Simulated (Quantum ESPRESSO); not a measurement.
# Bands by layer and vacuum level of the (100) face of rock-salt MgO (16-atom slab), part 5 of 6

Aim: the bands that angle-resolved photoemission would see on the (100) face of rock-salt MgO (16-atom slab), and the vacuum level.

Quantum ESPRESSO 7.5; DFT, PBEsol, plane waves, ultrasoft GBRV pseudopotentials, scalar-relativistic.

So far, gap on the k-mesh (eV): step 2 (relaxation) 3.75.

## 6. Bands by layer

The bands are solved at chosen points on the fixed potential, and their plane-wave coefficients give each state's share by layer.

File bands.in:

```
&control
  calculation = 'bands'
  prefix = 'pes'
  outdir = './tmp'
  pseudo_dir = './pp'
  verbosity = 'high'
/
&system
  ibrav = 0
  nat = 16
  ntyp = 2
  ecutwfc = 40.0
  ecutrho = 200.0
  occupations = 'smearing'
  nbnd = 77
  smearing = 'fd'
  degauss = 0.00147
/
&electrons
  conv_thr = 9.6e-08
  mixing_beta = 0.3
  electron_maxstep = 120
  mixing_mode = 'local-TF'
  diago_full_acc = .true.
/
ATOMIC_SPECIES
Mg 24.3050 mg_pbesol_v1.4.uspp.F.UPF
O 15.9990 o_pbesol_v1.2.uspp.F.UPF
CELL_PARAMETERS angstrom
 2.981869120 0.000000000 0.000000000
 -2.981869120 2.981869120 0.000000000
 0.000000000 0.000000000 30.759497730
ATOMIC_POSITIONS crystal
Mg 1.000000000 1.000000000 0.739153260
O 1.000000000 0.500000000 0.740698930
Mg 1.000000000 0.500000000 0.671471340
O 1.000000000 1.000000000 0.671264950
Mg 1.000000000 1.000000000 0.602807610
O 1.000000000 0.500000000 0.602825860
Mg 1.000000000 0.500000000 0.534273960
O 1.000000000 1.000000000 0.534273960
Mg 1.000000000 1.000000000 0.465726040
O 1.000000000 0.500000000 0.465726040
Mg 1.000000000 0.500000000 0.397192390
O 1.000000000 1.000000000 0.397174140
Mg 1.000000000 1.000000000 0.328528660
O 1.000000000 0.500000000 0.328735050
Mg 1.000000000 0.500000000 0.260846740
O 1.000000000 1.000000000 0.259301070
K_POINTS crystal
30
 0.50000000 0.00000000 0.00000000 1
 0.45000000 0.00000000 0.00000000 1
 0.40000000 0.00000000 0.00000000 1
 0.35000000 0.00000000 0.00000000 1
 0.30000000 0.00000000 0.00000000 1
 0.25000000 0.00000000 0.00000000 1
 ! [... 22 more points ...]
 0.07142857 0.07142857 0.00000000 1
 0.03571429 0.03571429 0.00000000 1
```

Run with:

```bash
OMP_NUM_THREADS=1 mpirun -n 4 pw.x -nk 4 -in bands.in > bands.out
```

The log of the run:

```text
[banner, memory and clock lines left out]
Program PWSCF v.7.5 starts

          URL

     Atomic positions and unit cell read from directory:
     ./tmp/pes.save/

     Message from routine setup:
     using ibrav=0 with symmetry is DISCOURAGED, use correct ibrav instead

     G-vector sticks info

     bravais-lattice index     =            0
     lattice parameter (alat)  =       5.6349  a.u.
     unit-cell volume          =    1845.6655 (a.u.)^3
     number of atoms/cell      =           16
     number of atomic types    =            2
     number of electrons       =       128.00
     number of Kohn-Sham states=           77
     kinetic-energy cutoff     =      40.0000  Ry
     charge density cutoff     =     200.0000  Ry
     Exchange-correlation= SLA  PW   PSX  PSC
                           (   1   4  10   8   0   0   0)

     celldm(1)=   5.634916  celldm(2)=   0.000000  celldm(3)=   0.000000
     celldm(4)=   0.000000  celldm(5)=   0.000000  celldm(6)=   0.000000

     crystal axes: (cart. coord. in units of alat)
               a(1) = (   1.000000   0.000000   0.000000 )
               a(2) = (  -1.000000   1.000000   0.000000 )
               a(3) = (   0.000000   0.000000  10.315509 )

     reciprocal axes: (cart. coord. in units 2 pi/alat)
               b(1) = (  1.000000  1.000000 -0.000000 )
               b(2) = (  0.000000  1.000000  0.000000 )
               b(3) = (  0.000000 -0.000000  0.096941 )

     PseudoPot. # 1 for Mg read from file:
     ./pp/mg_pbesol_v1.4.uspp.F.UPF
     Pseudo is Ultrasoft, Zval = 10.0
     Generated by new atomic code, or converted to UPF format
     Using radial grid of  821 points,  7 beta functions with:
                l(1) =   0
                l(2) =   0
                l(3) =   0
                l(4) =   1
                l(5) =   1
                l(6) =   2
                l(7) =   2
     Q(r) pseudized with  8 coefficients,  rinner =    1.200   1.200   1.200
                                                       1.200   1.200

     PseudoPot. # 2 for O  read from file:
     ./pp/o_pbesol_v1.2.uspp.F.UPF
     Pseudo is Ultrasoft + core correction, Zval =  6.0
     Generated by new atomic code, or converted to UPF format
     Using radial grid of  737 points,  5 beta functions with:
                l(1) =   0
                l(2) =   0
                l(3) =   1
                l(4) =   1
                l(5) =   2
     Q(r) pseudized with  8 coefficients,  rinner =    0.900   0.900   0.900
                                                       0.900   0.900

     atomic species   valence    mass     pseudopotential
     Mg               10.00    24.30500     Mg( 1.00)
     O                 6.00    15.99900     O ( 1.00)

     16 Sym. Ops., with inversion, found ( 8 have fractional translation)

                                    s                        frac. trans.

      isym =  1     identity

 cryst.   s( 1) = (     1          0          0      )
                  (     0          1          0      )
                  (     0          0          1      )

 cart.    s( 1) = (  1.0000000  0.0000000  0.0000000 )
                  (  0.0000000  1.0000000  0.0000000 )
                  (  0.0000000  0.0000000  1.0000000 )

      isym =  2     180 deg rotation - cart. axis [0,0,1]

 cryst.   s( 2) = (    -1          0          0      )
                  (     0         -1          0      )
                  (     0          0          1      )

 cart.    s( 2) = ( -1.0000000  0.0000000  0.0000000 )
                  (  0.0000000 -1.0000000  0.0000000 )
                  (  0.0000000  0.0000000  1.0000000 )

      isym =  3     180 deg rotation - cart. axis [0,1,0]

 cryst.   s( 3) = (    -1          0          0      )    f =(  0.0000000 )
                  (     2          1          0      )       (  0.5000000 )
                  (     0          0         -1      )       (  0.0000000 )

 cart.    s( 3) = ( -1.0000000  0.0000000  0.0000000 )    f =( -0.5000000 )
                  (  0.0000000  1.0000000  0.0000000 )       (  0.5000000 )
                  (  0.0000000  0.0000000 -1.0000000 )       (  0.0000000 )

      isym =  4     180 deg rotation - cart. axis [1,0,0]

 cryst.   s( 4) = (     1          0          0      )    f =(  0.0000000 )
                  (    -2         -1          0      )       (  0.5000000 )
                  (     0          0         -1      )       (  0.0000000 )

 cart.    s( 4) = (  1.0000000  0.0000000  0.0000000 )    f =( -0.5000000 )
                  (  0.0000000 -1.0000000  0.0000000 )       (  0.5000000 )
                  (  0.0000000  0.0000000 -1.0000000 )       (  0.0000000 )

      isym =  5     180 deg rotation - cart. axis [1,1,0]

 cryst.   s( 5) = (     1          1          0      )    f =(  0.0000000 )
                  (     0         -1          0      )       (  0.5000000 )
                  (     0          0         -1      )       (  0.0000000 )

 cart.    s( 5) = (  0.0000000  1.0000000  0.0000000 )    f =( -0.5000000 )
                  (  1.0000000  0.0000000  0.0000000 )       (  0.5000000 )
                  (  0.0000000  0.0000000 -1.0000000 )       (  0.0000000 )

      isym =  6     180 deg rotation - cart. axis [1,-1,0]

 cryst.   s( 6) = (    -1         -1          0      )    f =(  0.0000000 )
                  (     0          1          0      )       (  0.5000000 )
                  (     0          0         -1      )       (  0.0000000 )

 cart.    s( 6) = (  0.0000000 -1.0000000  0.0000000 )    f =( -0.5000000 )
                  ( -1.0000000  0.0000000  0.0000000 )       (  0.5000000 )
                  (  0.0000000  0.0000000 -1.0000000 )       (  0.0000000 )

      isym =  7      90 deg rotation - cart. axis [0,0,-1]

 cryst.   s( 7) = (    -1         -1          0      )
                  (     2          1          0      )
                  (     0          0          1      )

 cart.    s( 7) = (  0.0000000  1.0000000  0.0000000 )
                  ( -1.0000000  0.0000000  0.0000000 )
                  (  0.0000000  0.0000000  1.0000000 )

      isym =  8      90 deg rotation - cart. axis [0,0,1]

 cryst.   s( 8) = (     1          1          0      )
                  (    -2         -1          0      )
                  (     0          0          1      )

 cart.    s( 8) = (  0.0000000 -1.0000000  0.0000000 )
                  (  1.0000000  0.0000000  0.0000000 )
                  (  0.0000000  0.0000000  1.0000000 )

      isym =  9     inversion

 cryst.   s( 9) = (    -1          0          0      )    f =(  0.0000000 )
[...]
cart.    s( 9) = ( -1.0000000  0.0000000  0.0000000 )    f =( -0.5000000 )
[...]
k(   13) = (   0.0000000   0.1666667   0.0000000), wk =   0.0666667
        k(   14) = (   0.0000000   0.2500000   0.0000000), wk =   0.0666667
        k(   15) = (   0.0000000   0.3333333   0.0000000), wk =   0.0666667
        k(   16) = (   0.0000000   0.4166667   0.0000000), wk =   0.0666667
[...]
cryst. coord.
[...]
k(   23) = (   0.2857143   0.2857143   0.0000000), wk =   0.0666667
        k(   24) = (   0.2500000   0.2500000   0.0000000), wk =   0.0666667
        k(   25) = (   0.2142857   0.2142857   0.0000000), wk =   0.0666667
        k(   26) = (   0.1785714   0.1785714   0.0000000), wk =   0.0666667
        k(   27) = (   0.1428571   0.1428571   0.0000000), wk =   0.0666667
        k(   28) = (   0.1071429   0.1071429   0.0000000), wk =   0.0666667
        k(   29) = (   0.0714286   0.0714286   0.0000000), wk =   0.0666667
        k(   30) = (   0.0357143   0.0357143   0.0000000), wk =   0.0666667

     Dense  grid:    88205 G-vectors     FFT dimensions: (  25,  36, 270)

     Smooth grid:    63095 G-vectors     FFT dimensions: (  24,  36, 240)

     Dynamical RAM for                 wfc:       9.26 MB

     Dynamical RAM for     wfc (w. buffer):       9.26 MB

     Dynamical RAM for           str. fact:       2.69 MB

     Dynamical RAM for           local pot:       0.00 MB

     Dynamical RAM for          nlocal pot:      30.80 MB

     Dynamical RAM for                qrad:       3.03 MB

     Dynamical RAM for          rho,v,vnew:       9.60 MB

     Dynamical RAM for           G-vectors:       5.53 MB

     Dynamical RAM for          h,s,v(r/c):       1.09 MB

     Dynamical RAM for          <psi|beta>:       0.30 MB

     Dynamical RAM for                 psi:      18.53 MB

     Dynamical RAM for                hpsi:      18.53 MB

     Dynamical RAM for                spsi:      18.53 MB

     Dynamical RAM for      wfcinit/wfcrot:      18.66 MB

     Dynamical RAM for           addusdens:      72.68 MB

     Check: negative core charge=   -0.000002

     The potential is recalculated from file :
     ./tmp/pes.save/charge-density

     negative rho (up, down):  3.055E-04 0.000E+00
     Starting wfcs are   72 randomized atomic wfcs +    5 random wfcs

     Band Structure Calculation
     Davidson diagonalization with overlap

     Computing kpt #:     1  of     8 on this pool

     Computing kpt #:     2  of     8 on this pool

     Computing kpt #:     3  of     8 on this pool
     c_bands:  1 eigenvalues not converged

     Computing kpt #:     4  of     8 on this pool

     Computing kpt #:     5  of     8 on this pool

     Computing kpt #:     6  of     8 on this pool

     Computing kpt #:     7  of     8 on this pool

     Computing kpt #:     8  of     8 on this pool

     ethr =  7.50E-11,  avg # of iterations = 45.4

     End of band structure calculation

          k = 0.5000 0.5000 0.0000 (  7784 PWs)   bands (ev):

   -70.4410 -70.4410 -70.0623 -70.0623 -70.0588 -70.0588 -70.0521 -70.0521
   -37.4753 -37.4753 -37.4036 -37.4036 -37.4036 -37.4036 -37.0841 -37.0841
   -37.0750 -37.0749 -37.0654 -37.0654 -37.0557 -37.0557 -37.0462 -37.0462
   -37.0440 -37.0440 -37.0425 -37.0425 -37.0409 -37.0409 -37.0292 -37.0292
   -13.7681 -13.7681 -13.7288 -13.7288 -13.6980 -13.6980 -13.2071 -13.2071
    -2.2071  -2.2071  -1.9990  -1.9990  -1.6590  -1.6590  -1.2121  -1.2121
    -0.7229  -0.7229  -0.2623  -0.2623   0.0842   0.0842   0.1217   0.1217
     0.2233   0.2233   0.3806   0.3806   0.3927   0.3927   1.2546   1.2546
    10.4051  10.4051  10.9372  10.9372  11.3824  11.3824  11.9252  11.9252
    12.0135  12.0135  12.5575  12.5575  12.6942

          k = 0.4500 0.4500 0.0000 (  7816 PWs)   bands (ev):

   -70.4411 -70.4411 -70.0625 -70.0624 -70.0589 -70.0589 -70.0522 -70.0522
   -37.4755 -37.4755 -37.4029 -37.4029 -37.4028 -37.4028 -37.0830 -37.0828
   -37.0747 -37.0739 -37.0664 -37.0645 -37.0579 -37.0548 -37.0494 -37.0454
   -37.0431 -37.0422 -37.0418 -37.0412 -37.0396 -37.0390 -37.0287 -37.0286
   -13.7936 -13.7845 -13.7516 -13.7325 -13.7143 -13.7087 -13.2228 -13.2228
    -2.1589  -2.1581  -1.9735  -1.9517  -1.6747  -1.6133  -1.2879  -1.1687
    -0.8688  -0.6825  -0.4531  -0.2256  -0.0539   0.1543   0.1893   0.2362
[...]
12.0763  12.0835  12.4418  12.5677  12.6719

          k = 0.4000 0.4000 0.0000 (  7830 PWs)   bands (ev):

[...]
12.0368  12.0972  12.2588  12.2606  12.5632

          k = 0.3500 0.3500 0.0000 (  7834 PWs)   bands (ev):

[...]
11.9524  11.9541  12.0306  12.0502  12.1075

          k = 0.3000 0.3000 0.0000 (  7832 PWs)   bands (ev):

[...]
11.6674  11.9408  12.2012  12.2148  12.5097

          k = 0.2500 0.2500 0.0000 (  7864 PWs)   bands (ev):

[...]
11.1868  11.8499  12.1072  12.5614  12.8895

          k = 0.2000 0.2000 0.0000 (  7898 PWs)   bands (ev):

[...]
10.7030  11.5597  11.6600  12.6430  12.7196

          k = 0.1500 0.1500 0.0000 (  7906 PWs)   bands (ev):

[...]
10.2251  11.1272  11.3651  12.0625  12.2783

          k = 0.1000 0.1000 0.0000 (  7882 PWs)   bands (ev):

[...]
9.8273  10.7999  11.0572  11.4636  11.7400

          k = 0.0500 0.0500 0.0000 (  7886 PWs)   bands (ev):

[...]
9.5675  10.5838  10.8339  11.0389  11.3530

          k = 0.0000 0.0000 0.0000 (  7881 PWs)   bands (ev):

[...]
9.4775  10.5068  10.7533  10.8846  11.2116

          k = 0.0000 0.0833 0.0000 (  7891 PWs)   bands (ev):

[...]
9.5967  10.6000  10.8507  11.0739  11.3617

          k = 0.0000 0.1667 0.0000 (  7881 PWs)   bands (ev):

[...]
9.8749  10.7717  10.9934  11.4056  11.6143

          k = 0.0000 0.2500 0.0000 (  7901 PWs)   bands (ev):

[...]
10.0787  10.9644  11.0014  11.6301  11.9165

          k = 0.0000 0.3333 0.0000 (  7892 PWs)   bands (ev):

[...]
10.3264  10.7637  11.1965  11.7567  11.8650

          k = 0.0000 0.4167 0.0000 (  7910 PWs)   bands (ev):

[...]
10.4342  10.6229  11.1092  11.3303  11.5449

[...]
k = 0.2857 0.5714 0.0000 (  7869 PWs)   bands (ev):

[...]
11.7318  11.7773  11.7999  12.0112  12.0693

          k = 0.2500 0.5000 0.0000 (  7890 PWs)   bands (ev):

[...]
11.6777  11.6777  12.0505  12.0505  12.1614

          k = 0.2143 0.4286 0.0000 (  7887 PWs)   bands (ev):

[...]
11.2211  11.4962  11.6498  12.1234  12.1245

          k = 0.1786 0.3571 0.0000 (  7885 PWs)   bands (ev):

[...]
11.1578  11.3200  11.7603  12.2618  12.3138

          k = 0.1429 0.2857 0.0000 (  7897 PWs)   bands (ev):

[...]
10.6079  11.3601  11.6185  12.1692  12.5392

          k = 0.1071 0.2143 0.0000 (  7911 PWs)   bands (ev):

[...]
10.2861  11.1556  11.2894  11.9866  12.1626

          k = 0.0714 0.1429 0.0000 (  7888 PWs)   bands (ev):

[...]
9.8944  10.8310  11.0788  11.5159  11.7222

          k = 0.0357 0.0714 0.0000 (  7887 PWs)   bands (ev):

[...]
-37.4833 -37.4833 -37.3699 -37.3699 -37.3680 -37.3680 -37.0817 -37.0696
   -37.0548 -37.0416 -37.0398 -37.0390 -37.0344 -37.0325 -37.0275 -37.0263
   -37.0253 -37.0212 -37.0169 -37.0169 -37.0145 -37.0141 -37.0126 -37.0126
   -15.2173 -15.0596 -14.8107 -14.4991 -14.1840 -13.9261 -13.7512 -13.7147
    -2.1348  -1.8903  -1.4753  -0.9091  -0.2753   0.3075   0.3766   0.5026
     0.5047   0.6309   0.7387   0.8613   0.8720   1.0250   1.1547   1.2954
     1.3390   1.4495   1.5411   1.5680   1.6679   1.7105   1.7805   1.7837
     5.7462   5.7747   6.8702   7.2082   7.4650   8.2075   8.4053   9.3936
     9.5904  10.6005  10.8514  11.0730  11.3756

     XML data file, pseudopotentials, collected wavefunctions

                                        0.00s GPU  (     513 calls)
```

Run time: 1.7 min. Hardware: 4 MPI ranks of Arm Neoverse V1, shared host; 6.8 min of CPU time.

A(k,E), total over k along the path and E. Zero: valence-band maximum.

Ten even steps from '_' (0.0 eV⁻¹) to '@' (12.9 eV⁻¹), each cell a mean:
```
__________............__..__________________..........__..__
________..__........__..__________________..__........______
__________..__....__..______________________..__....__..____
____________..____..__________________________..____..______
______________..::..____________________________::..________
____________________________________________________________
____________________________________________________________
____________________________________________________________
____________________________________________________________
____________________________________________________________
__________..--==++==::......________________..--++==--::....
::::::--****##########@@@@@@@@++--::::::==############%%@@@@
--++****++++**######++++++==++%%######%%%%**++######**==++++
@@##======++==::::----..::::::--====++**==--==--::::--::..::
------::--==::......::..______..::----..::----......::::..__
----==**++::........::::..____..--==::..::--::........::::__
==++**==----::::..::----------==++****++====--::..::--------
::..__________....____::--------..__..::::..____....__..----
________________________......____________________________..
____________________________________________________________
____________________________________________________________
____________________________________________________________
```
Columns: k along the path (Å⁻¹) from 0 to 5.95 (not evenly spaced); rows upwards: E (eV) from -6.90 to 6.50.

A(k,E), top over k along the path and E. Zero: valence-band maximum.

Ten even steps from '_' (0.00 eV⁻¹) to '@' (3.32 eV⁻¹), each cell a mean:
```
________..____......____::______________....__........__::__
________::____....____::__________________::____....__....__
__________::________::______________________::________::____
__________..--____::..________________________::____::______
______________----..__________________________..----________
____________________________________________________________
____________________________________________________________
____________________________________________________________
____________________________________________________________
____________________________________________________________
__________..--++**==--::......______________..==++++==--::..
========**##%%########%%@@@@@@**========++########%%**%%@@@@
::--==++++++**######++======++%%**++++####++++####****======
%%##++++++++==::::::--....::::::++++**++==--==--::::--::....
==----::----::....::::..______..::--::....----......::::..__
----==**++::........::::..____..==++--..::--::........--::__
======--::::::....::::==============++++==--::::....::--====
....__________________..------::______....______________::--
____________________________________________________________
____________________________________________________________
____________________________________________________________
____________________________________________________________
```
Columns: k along the path (Å⁻¹) from 0 to 5.95 (not evenly spaced); rows upwards: E (eV) from -6.90 to 6.50.

A(k,E), middle over k along the path and E. Zero: valence-band maximum.

Values in eV⁻¹, 12 rows by 16 columns, each cell a mean:
```
0.0 0.0 0.0 0.5 0.4 0.3 0.0 0.0 0.0 0.0 0.0 0.0 0.4 0.4 0.2 0.0
0.0 0.0 0.0 0.1 0.4 0.0 0.0 0.0 0.0 0.0 0.0 0.0 0.2 0.4 0.0 0.0
0.0 0.0 0.0 0.0 0.1 0.0 0.0 0.0 0.0 0.0 0.0 0.0 0.0 0.1 0.0 0.0
0.0 0.0 0.0 0.0 0.0 0.0 0.0 0.0 0.0 0.0 0.0 0.0 0.0 0.0 0.0 0.0
0.0 0.0 0.0 0.1 0.1 0.0 0.0 0.0 0.0 0.0 0.0 0.0 0.1 0.1 0.0 0.0
0.1 0.1 0.2 0.8 1.2 0.7 0.2 0.2 0.1 0.1 0.1 0.2 0.9 1.2 0.6 0.2
0.9 2.2 2.7 3.1 3.6 3.4 3.7 3.6 3.0 2.4 2.4 3.1 3.2 3.5 3.4 3.7
3.4 1.8 1.9 2.0 1.3 1.5 1.0 1.2 1.7 1.8 2.5 1.6 1.8 1.3 1.3 1.0
1.7 2.5 2.5 0.9 0.7 1.0 0.8 0.5 1.1 2.1 0.7 1.6 0.9 0.7 1.1 0.7
1.5 1.0 0.4 0.7 0.8 1.0 1.7 1.9 1.6 1.3 2.0 1.1 0.8 0.8 1.1 1.8
0.1 0.1 0.0 0.0 0.0 0.0 0.1 0.2 0.1 0.1 0.1 0.0 0.0 0.0 0.0 0.2
0.0 0.0 0.0 0.0 0.0 0.0 0.0 0.0 0.0 0.0 0.0 0.0 0.0 0.0 0.0 0.0
```
Columns: k along the path (Å⁻¹) from 0 to 5.95 (not evenly spaced); rows upwards: E (eV) from -6.90 to 6.50.

[end of part 5 of 6]

[Logs are printed without paths, hosts, clocks, repeated set-up lines and the standing remarks that a program may print on its own settings, such as how far it seeks lower states.]

[Hosts, paths, dates, database ids (printed as entryN), source tags and the programs' standing remarks are cut or masked in the printed files.]

[Maps of the electrostatic potential energy from the unnamed code leave out the sawtooth potential of an applied field or a dipole correction, so their vacuum need not be flat; work functions include it.]
